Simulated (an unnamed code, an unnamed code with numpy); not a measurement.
# Electron–phonon renormalisation of the gap of C (Diamond), part 2 of 4

Aim: by how much do lattice vibrations shift the gap of C (Diamond) at 0 K and on heating?

unnamed code; DFT PBE, scalar-relativistic, plane waves, PAW.

So far, gap on the ground-state mesh (eV): step 2 (the cell as tabulated) 4.16.

## (5) The crystal at rest, 2 atoms

The undisplaced cell with the same mesh and settings, so that errors cancel in the differences.

input.yaml reads:

```yaml
crystal:
  lattice:
    - [0.0, 1.78337, 1.78337]
    - [1.78337, 0.0, 1.78337]
    - [1.78337, 1.78337, 0.0]
  atoms:
    - { symbol: C, position: [0.5, 0.5, 0.5] }
    - { symbol: C, position: [0.75, 0.75, 0.75] }
kpoints:
  mp_grid: { grid: [12, 12, 12] }
hamiltonian:
  xc: pbe
scf:
  occupations: { method: gaussian, width: 0.01 }
  n_extra_bands: 8
output:
  eigenvalues: true
  eigenstates:
    kpoints:
      - [0.0, 0.0, 0.0]
      - [0.0, 0.362899977, 0.362899977]
      - [0.362899977, 0.0, 0.362899977]
      - [0.362899977, 0.362899977, 0.0]
checkpoint:
  read: start.run
  write: ck
  compress: false
  write_wavefunctions: false
  write_every: 100000
```

Run with:

```
> dft run input.yaml --threads 8 --pin off --max-ram 16384MiB --backend cpu --events-out ev --progress --plain --runs-dir out
```

Numbers of over 12 decimals in the logs are rounded to 6 here.

The log of the run:

```text
[...]
Crystal: 2 atoms, lattice volume = 11.344 Å³
Basis set: ecut = 420 eV, 229 PW (Γ)
Bands: 12, of which v1, the nominal top of the filled ones, is band 4 counted from 1 (3 counted from 0)
Symmetry: 48 space group operations
[...]
k-points: 72 of 1728
[...]
SCF iter   6: F=-501.615582 eV  HF=-501.615582 eV  |F-HF|=5.68e-14  |Δ(HF+E_count)|=  5.68e-14  Δρ=4.89e-10  dr2=5.22e-18  ethr=1.00e-12  ⟨swp⟩=1.0  Hψ=2016  notcnv=0
SCF 1 converged in 6 iterations: F = -501.615582 eV  dr2 = 5.22e-18
[...]
SCF converged after 6 iterations
Free energy (F): -501.615582 eV
[...]
Internal energy: -501.615582 eV  (E = F + TS)
E sigma→0 (E₀):  -501.615582 eV
Fermi energy:    15.396557 eV
[...]
--- Band table (eV; the first three rows and the last of 72) ---
  k-point 0: bands = [-8.1626, 13.3165, 13.3165, 13.3165, 18.9104, 18.9104, 18.9104, 26.5945, ... 4 higher]
  k-point 1: bands = [-7.9703, 12.0887, 12.9927, 12.9927, 19.3331, 19.3331, 19.6249, 26.7612, ... 4 higher]
  k-point 2: bands = [-7.3960, 9.5581, 12.2903, 12.2903, 20.2512, 20.2512, 20.7088, 27.2417, ... 4 higher]
  k-point 71: bands = [1.3396, 1.3396, 4.9892, 4.9892, 23.9396, 23.9396, 25.6201, 25.6201, ... 4 higher]
```

The job ended after 0.25 s (8 threads of Arm Neoverse V2, shared host; peak memory 0.23 GiB).

Numbers from this step:

- CBM k: 0, 0.3333, 0.3333

From the run's Fermi level; bands 1 to 4 are filled. Levels at the listed points:

| k1 | k2 | k3 | band 2 (eV) | band 3 (eV) | band 4 (eV) | band 5 (eV) | band 6 (eV) | band 7 (eV) |
| --- | --- | --- | --- | --- | --- | --- | --- | --- |
| 0 | 0 | 0 | -2.08 | -2.08 | -2.08 | 3.514 | 3.514 | 3.514 |
| 0 | 0.3629 | 0.3629 | -10.26 | -7.714 | -7.714 | 2.056 | 4.928 | 12.74 |
| 0.3629 | 0 | 0.3629 | -10.26 | -7.714 | -7.714 | 2.056 | 4.928 | 12.74 |
| 0.3629 | 0.3629 | 0 | -10.26 | -7.714 | -7.714 | 2.056 | 4.928 | 12.74 |

At this level the gap is 4.16 eV on the k-mesh of the self-consistent run, which can miss the band edges.

## (6) Frozen phonon, amplitude 0.11409 amu½ Å

The atoms are displaced along one zone-centre mode by its zero-point amplitude, in both senses: the odd part gives the linear coupling, the even part the shift of the gap.

input.yaml, the sections that differ from step 5:

```yaml
crystal:
  lattice:
    - [0.0, 1.78337, 1.78337]
    - [1.78337, 0.0, 1.78337]
    - [1.78337, 1.78337, 0.0]
  atoms:
    - { symbol: C, position: [0.4934738736, 0.5065261264, 0.5065261264] }
    - { symbol: C, position: [0.7565261264, 0.7434738736, 0.7434738736] }
scf:
  occupations: { method: gaussian, width: 0.01 }
  n_extra_bands: 8
  convergence: { dr2_threshold: 1.0e-10 }
# kpoints, hamiltonian, output: as in step 5
# checkpoint: removed
```

The log of the run:

```text
[...]
Crystal: 2 atoms, lattice volume = 11.344 Å³
Basis set: ecut = 420 eV, 229 PW (Γ)
Bands: 12, of which v1, the nominal top of the filled ones, is band 4 counted from 1 (3 counted from 0)
Symmetry: 8 space group operations
[...]
k-points: 280 of 1728
[...]
SCF iter   1: F=—  HF=-501.575425 eV  |F-HF|=—  |Δ(HF+E_count)|=         —  Δρ=1.75e-3  dr2=8.41e-5  ethr=1.77e-3  ⟨swp⟩=5.5  Hψ=18107  notcnv=0
[...]
SCF iter   7: F=-501.575531 eV  HF=-501.575531 eV  |F-HF|=5.80e-12  |Δ(HF+E_count)|=  1.12e-10  Δρ=3.96e-7  dr2=1.40e-11  ethr=1.25e-12  ⟨swp⟩=4.9  Hψ=10868  notcnv=0
SCF 1 converged in 7 iterations: F = -501.575531 eV  dr2 = 1.40e-11
[...]
SCF converged after 7 iterations
Free energy (F): -501.575531 eV
[...]
Internal energy: -501.575531 eV  (E = F + TS)
E sigma→0 (E₀):  -501.575531 eV
Fermi energy:    15.731210 eV
[...]
--- Band table (eV; the first three rows and the last of 280) ---
  k-point 0: bands = [-8.1670, 12.6004, 13.3461, 14.0305, 18.2892, 18.8706, 19.5566, 26.5852, ... 4 higher]
  k-point 1: bands = [-7.9747, 12.3331, 12.3395, 13.3473, 18.8685, 19.5360, 19.9349, 26.7345, ... 4 higher]
  k-point 2: bands = [-7.4004, 9.7546, 11.7223, 12.5908, 19.7338, 20.6930, 20.7972, 27.1652, ... 4 higher]
  k-point 279: bands = [1.3134, 1.3134, 5.0106, 5.0106, 23.6843, 23.6843, 25.8940, 25.8940, ... 4 higher]
```

Elapsed: 0.45 s, on 8 threads; peak memory 0.27 GiB.

This step gave:

```
free energy                         : -501.5755 eV
energy per atom                     : -250.7878 eV
CBM k                               : 0.3333, 0, 0.3333
gap on the ground-state mesh        : 3.401 eV
direct gap on the ground-state mesh : 4.259 eV
```

From the run's Fermi level; bands 1 to 4 are filled. Levels at the listed points:

| k1 | k2 | k3 | band 2 (eV) | band 3 (eV) | band 4 (eV) | band 5 (eV) | band 6 (eV) | band 7 (eV) |
| --- | --- | --- | --- | --- | --- | --- | --- | --- |
| 0 | 0 | 0 | -3.131 | -2.385 | -1.701 | 2.558 | 3.139 | 3.825 |
| 0 | 0.3629 | 0.3629 | -10.59 | -8.31 | -7.821 | 1.703 | 4.614 | 12.06 |
| 0.3629 | 0 | 0.3629 | -10.65 | -8.036 | -7.994 | 1.678 | 4.533 | 12.45 |
| 0.3629 | 0.3629 | 0 | -10.65 | -8.036 | -7.994 | 1.678 | 4.533 | 12.45 |

## (7) Frozen phonon, amplitude -0.11409 amu½ Å

input.yaml, the sections that differ from step 6:

```yaml
crystal:
  lattice:
    - [0.0, 1.78337, 1.78337]
    - [1.78337, 0.0, 1.78337]
    - [1.78337, 1.78337, 0.0]
  atoms:
    - { symbol: C, position: [0.5065261264, 0.4934738736, 0.4934738736] }
    - { symbol: C, position: [0.7434738736, 0.7565261264, 0.7565261264] }
# kpoints, hamiltonian, scf, output: as in step 6
```

The log of the run:

```text
[...]
Crystal: 2 atoms, lattice volume = 11.344 Å³
Basis set: ecut = 420 eV, 229 PW (Γ)
Bands: 12, of which v1, the nominal top of the filled ones, is band 4 counted from 1 (3 counted from 0)
Symmetry: 8 space group operations
[...]
k-points: 280 of 1728
[...]
Fermi energy:    15.731211 eV
[...]
--- Band table (eV; the first three rows and the last of 280) ---
  k-point 0: bands = [-8.1670, 12.6004, 13.3461, 14.0305, 18.2892, 18.8706, 19.5566, 26.5852, ... 4 higher]
  k-point 1: bands = [-7.9750, 11.6423, 12.8586, 13.6275, 18.7773, 19.3481, 20.1400, 26.7684, ... 4 higher]
  k-point 2: bands = [-7.4012, 9.2964, 12.0726, 12.8192, 19.7606, 20.3237, 21.1522, 27.2968, ... 4 higher]
  k-point 279: bands = [1.3134, 1.3134, 5.0106, 5.0106, 23.6843, 23.6843, 25.8940, 25.8940, ... 4 higher]
[key lines of the parts left out:]
SCF converged after 7 iterations
Free energy (F): -501.575531 eV
```

It took 0.46 s on 8 threads; peak memory 0.28 GiB; 2.4 s of CPU time.

## (8) Shifts by mode

The pairs of runs are combined mode by mode.

This step: DFT PBE, scalar-relativistic, plane waves, PAW (unnamed code with numpy post-processing).

This step gave:

- zero-point shift from zone-centre modes: -132.4 meV

D: r.m.s. linear shift or splitting per unit displacement, normalised to the mass of the cell; one member of each degenerate set. Frozen modes, by row:

| mode | symmetry | frequency (cm⁻¹) | degeneracy | \|D\| at the valence edge (eV/Å) | \|D\| at the conduction edge (eV/Å) | gap shift at the zero-point amplitude, one mode (meV) | frequency from the energy (cm⁻¹) |
| --- | --- | --- | --- | --- | --- | --- | --- |
| 4 | T2g | 1295 | 3 | 25.08 | 0 | -44.13 | 1294 |

Zone-centre optical modes alone, quadratic order. Table of gap shift by temperature:

| temperature (K) | gap shift (meV) |
| --- | --- |
| 0 | -132 |
| 100 | -132 |
| 200 | -132 |
| 300 | -133 |
| 400 | -135 |
| 600 | -145 |
| 800 | -161 |

## (9) Phonons

This step: DFT PBE, scalar-relativistic, plane waves, PAW (unnamed code).

input.yaml reads:

```yaml
crystal:
  lattice:
    - [0.0, 1.78337, 1.78337]
    - [1.78337, 0.0, 1.78337]
    - [1.78337, 1.78337, 0.0]
  atoms:
    - { symbol: C, position: [0.5, 0.5, 0.5] }
    - { symbol: C, position: [0.75, 0.75, 0.75] }
kpoints:
  mp_grid: { grid: [12, 12, 12] }
hamiltonian:
  xc: pbe
scf:
  occupations: { method: fixed }
output:
  eigenvalues: true
phonons:
  method: dfpt
  qmesh: [3, 3, 3]
  temperatures: { t_max: 1000, t_step: 50 }
  qpath:
    path:
      - [[0.0, 0.0, 0.0], [0.5, 0.0, 0.5], [0.625, 0.25, 0.625]]
      - [[0.375, 0.375, 0.75], [0.0, 0.0, 0.0], [0.5, 0.5, 0.5], [0.5, 0.25, 0.75], [0.5, 0.0, 0.5]]
    npoints: 10
```

The log of the run:

```text
[...]
Crystal: 2 atoms, lattice volume = 11.344 Å³
Basis set: ecut = 420 eV, 229 PW (Γ), exchange–correlation on 40×40×40 points (8 copies of the dense FFT grid, shifted against one another)
Bands: 8, of which v1, the nominal top of the filled ones, is band 4 counted from 1 (3 counted from 0)
Symmetry: 48 space group operations
k-points: 72 of 1728
[...]
SCF iter   1: F=—  HF=-501.615488 eV  |F-HF|=—  |Δ(HF+E_count)|=         —  Δρ=1.77e-3  dr2=9.57e-5  ethr=1.77e-3  ⟨swp⟩=3.9  Hψ=3406  notcnv=0  defer=113
[...]
SCF iter   7: F=-501.615583 eV  HF=-501.615583 eV  |F-HF|=5.68e-14  |Δ(HF+E_count)|=  5.68e-14  Δρ=5.78e-8  dr2=2.59e-13  ethr=1.00e-12  ⟨swp⟩=6.1  Hψ=2797  notcnv=0
SCF 1 converged in 7 iterations: F = -501.615583 eV  dr2 = 2.59e-13
[...]
DFPT response loops at q = (0, 0, 0) (fractional): preconditioner auto → none (the input reference at scf.mixing.eps_inf says where Resta's filter doesn't serve); β = 0.50; Broyden in place of MSR1
[...]
SCF converged after 7 iterations
Free energy (F): -501.615583 eV
[...]
Internal energy: -501.615583 eV  (E = F + TS)
E sigma→0 (E₀):  -501.615583 eV
Fermi energy:    13.316478 eV
[...]
--- Band table (eV; the first three rows and the last of 72) ---
[...]
--- Phonons (Γ-DFPT): 1 representative perturbation + reference (Σ response iterations 3) ---
  ASR residual: 1.365e-5 → 0.000e0 eV/Å²; symmetrization residual: 5.684e-14 eV/Å²
  ASR residual per site (eV/Å²): 1.36e-5 1.36e-5
  Γ frequencies (cm⁻¹): 0.00 0.00 0.00 1295.19 1295.19 1295.19
--- Phonons (arbitrary-q DFPT): 4 irreducible q on the 3×3×3 mesh ---
  q = [0.0000, 0.0000, 0.0000] (star 1, of the zone-centre solve; hermiticity 7.67e-16, symmetrization 9.27e-16): 0.00 0.00 0.00 1295.19 1295.19 1295.19
  q = [0.0000, 0.0000, 0.3333] (star 8, 1 solved perturbation on 936 of 1728 k-point pairs; hermiticity 1.56e-8, symmetrization 2.03e-15): 485.92 485.92 863.79 1218.23 1218.23 1293.61
  q = [0.0000, 0.3333, 0.3333] (star 6, 2 solved perturbations in 804 linear systems a pass and spin channel, the states on 510 of 1728 k-point pairs; hermiticity 7.90e-9, symmetrization 4.77e-13): 654.22 654.22 938.75 1139.62 1139.62 1303.31
[...]
sum rule: each row above includes the acoustic sum rule's correction from the zone centre's row sums; it moved no ω² by more than (0.56 cm⁻¹)²
  mesh force constants: q→R imaginary residual 0.00e0; ASR residual 1.365e-5 → 0.000e0 eV/Å²; symmetrization residual 7.772e-15 eV/Å²
  interpolated dispersion: 62 rows × 6 modes
  density of states and harmonic sums: on the 30×30×30 q-mesh, interpolated from the force constants of a 3×3×3 supercell (no non-analytic term)
  largest difference from the sums on the solved wave vectors: F 9.27e-3 eV, S 1.88e-5 and C_V 9.56e-6 eV/K
  zero-point energy: 0.359530 eV/cell   skipped modes (ω ≤ 0): 3   left out of the sums: 1.85e-5 of the cell's modes: C_V's classical limit lies that fraction below 3 k_B per atom; for a crystal, a wire or a layer, F and S can be off by more, and a phonons.interpolated_qmesh denser along its periods is the remedy for the sampling
```

Elapsed: 3.7 s, on 8 threads; peak memory 0.51 GiB; 23 s of CPU time.

This step gave:

- free energy: -501.6156 eV
- energy per atom: -250.8078 eV
- CBM k: 0, 0.3333, 0.3333
- lowest on path: 0 cm⁻¹
- zero point energy: 0.3595 eV/cell
- unstable on mesh: no
- share imaginary: 0
- highest frequency: 1317 cm⁻¹
- mean frequency: 966.7 cm⁻¹
- Debye temperature moment2: 1863 K, from the second moment of the spectrum
- log mean frequency: 920.1 cm⁻¹
- gap on the ground-state mesh: 4.160 eV
- direct gap on the ground-state mesh: 5.594 eV

No LO-TO term. The phonon branches at the labelled points (cm⁻¹):

| point | branch 1 | branch 2 | branch 3 | branch 4 | branch 5 | branch 6 |
| --- | --- | --- | --- | --- | --- | --- |
| Γ | 0 | 0 | 0 | 1295 | 1295 | 1295 |
| halfway | 522 | 522 | 751 | 1204 | 1204 | 1317 |
| X | 797 | 797 | 1040 | 1040 | 1193 | 1193 |
| halfway | 786 | 848 | 1024 | 1048 | 1157 | 1205 |
| U | 753 | 971 | 990 | 1058 | 1074 | 1225 |
| jump to K | 753 | 971 | 990 | 1058 | 1074 | 1225 |
| halfway | 481 | 576 | 759 | 1218 | 1238 | 1278 |
| Γ | 0 | 0 | 0 | 1295 | 1295 | 1295 |
| halfway | 399 | 399 | 697 | 1245 | 1245 | 1302 |
| L | 557 | 557 | 1024 | 1190 | 1190 | 1266 |
| halfway | 673 | 782 | 1005 | 1116 | 1191 | 1205 |
| W | 886 | 886 | 1010 | 1010 | 1155 | 1155 |
| halfway | 836 | 836 | 1030 | 1030 | 1175 | 1175 |
| X | 797 | 797 | 1040 | 1040 | 1193 | 1193 |

The phonon branches as a text plot (rows in cm⁻¹):

```
   1289 |***********            ******************
   1234 |    **     *   **********         ****   ****
   1180 |      **    ***     ***               ******************
   1125 |        *  *   *  **                        **  *
   1070 |         ***  *****                           **
   1015 |            ******                     *****************
    960 |        *       ****                  *
    905 |               *   ***               *         ****
    850 |       *      *       *                       * *  ***
    796 |           *****    **              *        *        **
    741 |      *  **     ***    *                    * **
    686 |        *          *  *            *         *
    631 |    ** *            **  *                 ***
    576 |                      **          *    ****
    521 |      *                  **          **
    466 |   *                   **        *  *
    411 |    **                  *          *
    357 |   *                     ***      *
    302 |  *                      **     *
    247 |  *                        *     *
    192 |                           **   *
    137 | *                          *  *
     82 |                            *  *
     27 |*                            **
         Γ           X  U|K            Γ         L        W     X
```

Tetrahedra on 30 30 30, mean over bins of 20 cm⁻¹. The phonon density of states by wavenumber; read off at these points:

wavenumber (cm⁻¹), phonon density of states (1/cm⁻¹/cell) and a bar:
```
       10     0.0000 
       50     0.0000 
       90     0.0000 
      150     0.0001 
      190     0.0002 
      230     0.0003 
      270     0.0005 #
      330     0.0008 #
      370     0.0010 #
      410     0.0013 ##
      450     0.0017 ##
      510     0.0027 ####
      550     0.0039 ######
      590     0.0049 #######
      630     0.0052 #######
      690     0.0055 ########
      730     0.0056 ########
      770     0.0057 ########
      810     0.0047 #######
      870     0.0039 ######
      910     0.0043 ######
      950     0.0043 ######
      990     0.0081 ############
     1010     0.0111 ################
     1050     0.0051 #######
     1090     0.0044 ######
     1130     0.0098 ##############
     1170     0.0123 ##################
     1210     0.0207 ##############################
     1230     0.0203 #############################
     1270     0.0093 ##############
     1310     0.0057 ########
```

On this path the spectrum ends at 1317 cm⁻¹ (between Γ and X). No branch goes imaginary on this path.

## (10) The crystal at rest, 54 atoms

System of this step: C (Diamond). The cell holds 54 atoms: 54 C. Its edges and angles: a = 7.566 Å, b = 7.566 Å, c = 7.566 Å, α = 60.0°, β = 60.0°, γ = 60.0°. It derives from C, repeated 3×3×3.

input.yaml reads:

```yaml
crystal:
  lattice:
    - [0.0, 5.35011, 5.35011]
    - [5.35011, 0.0, 5.35011]
    - [5.35011, 5.35011, 0.0]
  atoms:
    - { symbol: C, position: [0.1666666667, 0.1666666667, 0.1666666667] }
    - { symbol: C, position: [0.5, 0.1666666667, 0.1666666667] }
    - { symbol: C, position: [0.8333333333, 0.1666666667, 0.1666666667] }
    - { symbol: C, position: [0.1666666667, 0.5, 0.1666666667] }
    - { symbol: C, position: [0.5, 0.5, 0.1666666667] }
    - { symbol: C, position: [0.8333333333, 0.5, 0.1666666667] }
    - { symbol: C, position: [0.1666666667, 0.8333333333, 0.1666666667] }
    - { symbol: C, position: [0.5, 0.8333333333, 0.1666666667] }
    - { symbol: C, position: [0.8333333333, 0.8333333333, 0.1666666667] }
    - { symbol: C, position: [0.1666666667, 0.1666666667, 0.5] }
    - { symbol: C, position: [0.5, 0.1666666667, 0.5] }
    - { symbol: C, position: [0.8333333333, 0.1666666667, 0.5] }
    - { symbol: C, position: [0.1666666667, 0.5, 0.5] }
    - { symbol: C, position: [0.5, 0.5, 0.5] }
    - { symbol: C, position: [0.8333333333, 0.5, 0.5] }
    - { symbol: C, position: [0.1666666667, 0.8333333333, 0.5] }
    - { symbol: C, position: [0.5, 0.8333333333, 0.5] }
    - { symbol: C, position: [0.8333333333, 0.8333333333, 0.5] }
    - { symbol: C, position: [0.1666666667, 0.1666666667, 0.8333333333] }
    - { symbol: C, position: [0.5, 0.1666666667, 0.8333333333] }
    - { symbol: C, position: [0.8333333333, 0.1666666667, 0.8333333333] }
    - { symbol: C, position: [0.1666666667, 0.5, 0.8333333333] }
    - { symbol: C, position: [0.5, 0.5, 0.8333333333] }
    - { symbol: C, position: [0.8333333333, 0.5, 0.8333333333] }
    - { symbol: C, position: [0.1666666667, 0.8333333333, 0.8333333333] }
    - { symbol: C, position: [0.5, 0.8333333333, 0.8333333333] }
    - { symbol: C, position: [0.8333333333, 0.8333333333, 0.8333333333] }
    - { symbol: C, position: [0.25, 0.25, 0.25] }
    - { symbol: C, position: [0.5833333333, 0.25, 0.25] }
    - { symbol: C, position: [0.9166666667, 0.25, 0.25] }
    - { symbol: C, position: [0.25, 0.5833333333, 0.25] }
    - { symbol: C, position: [0.5833333333, 0.5833333333, 0.25] }
    - { symbol: C, position: [0.9166666667, 0.5833333333, 0.25] }
    - { symbol: C, position: [0.25, 0.9166666667, 0.25] }
    - { symbol: C, position: [0.5833333333, 0.9166666667, 0.25] }
    - { symbol: C, position: [0.9166666667, 0.9166666667, 0.25] }
    - { symbol: C, position: [0.25, 0.25, 0.5833333333] }
    - { symbol: C, position: [0.5833333333, 0.25, 0.5833333333] }
    - { symbol: C, position: [0.9166666667, 0.25, 0.5833333333] }
    - { symbol: C, position: [0.25, 0.5833333333, 0.5833333333] }
    - { symbol: C, position: [0.5833333333, 0.5833333333, 0.5833333333] }
    - { symbol: C, position: [0.9166666667, 0.5833333333, 0.5833333333] }
    - { symbol: C, position: [0.25, 0.9166666667, 0.5833333333] }
    - { symbol: C, position: [0.5833333333, 0.9166666667, 0.5833333333] }
    - { symbol: C, position: [0.9166666667, 0.9166666667, 0.5833333333] }
    - { symbol: C, position: [0.25, 0.25, 0.9166666667] }
    - { symbol: C, position: [0.5833333333, 0.25, 0.9166666667] }
    - { symbol: C, position: [0.9166666667, 0.25, 0.9166666667] }
    - { symbol: C, position: [0.25, 0.5833333333, 0.9166666667] }
    - { symbol: C, position: [0.5833333333, 0.5833333333, 0.9166666667] }
    - { symbol: C, position: [0.9166666667, 0.5833333333, 0.9166666667] }
    - { symbol: C, position: [0.25, 0.9166666667, 0.9166666667] }
    - { symbol: C, position: [0.5833333333, 0.9166666667, 0.9166666667] }
    - { symbol: C, position: [0.9166666667, 0.9166666667, 0.9166666667] }
kpoints:
  mp_grid: { grid: [2, 2, 2] }
hamiltonian:
  xc: pbe
scf:
  occupations: { method: gaussian, width: 0.01 }
  n_extra_bands: 13
output:
  stress: true
  eigenvalues: true
  eigenstates:
    kpoints:
      - [0.0, 0.0, 0.0]
      - [0.0, 0.088699932, 0.088699932]
      - [0.088699932, 0.0, 0.088699932]
      - [0.088699932, 0.088699932, 0.0]
```

The log of the run:

```text
[...]
Crystal: 54 atoms, lattice volume = 306.280 Å³
Basis set: ecut = 420 eV, 5961 PW (Γ)
Bands: 121, of which v1, the nominal top of the filled ones, is band 108 counted from 1 (107 counted from 0)
Symmetry: 1296 space group operations
[...]
k-points: 3 of 8
[...]
-0.000000       0.000000       1.813118
  P = ⅓ Tr σ = 1.8131 GPa (18.131 kbar)
--- Band table (eV) ---
  k-point 0: bands = [... 104 lower, 10.9945, 13.3199, 13.3199, 13.3199, 17.4788, 17.4788, 17.4788, 17.4788, ... 9 higher]
  k-point 1: bands = [... 104 lower, 12.2936, 12.2936, 12.2936, 12.2936, 18.5914, 18.5914, 18.5914, 18.5914, ... 9 higher]
  k-point 2: bands = [... 104 lower, 11.9399, 11.9399, 11.9399, 11.9399, 18.0853, 18.0853, 18.2525, 18.2525, ... 9 higher]
[key lines of the parts left out:]
SCF converged after 6 iterations
Free energy (F): -13543.363370 eV
Fermi energy:    15.399333 eV
```

It took 3.1 s on 8 threads; peak memory 1.1 GiB.

Numbers from this step:

```
free energy     : -13543.3634 eV
pressure        : 1.813 GPa
energy per atom : -250.8030 eV
```

The run ends at a pressure of 1.81 GPa.

[end of part 2 of 4]

[Launcher and loader lines and one remark on files are left out of these logs.]

[Logs are printed without paths, hosts, clocks, repeated set-up lines and the standing remarks that a program may print on its own settings, such as how far it seeks lower states.]

[Hosts, paths, dates, database ids (printed as entryN), source tags and the programs' standing remarks are cut or masked in the printed files.]
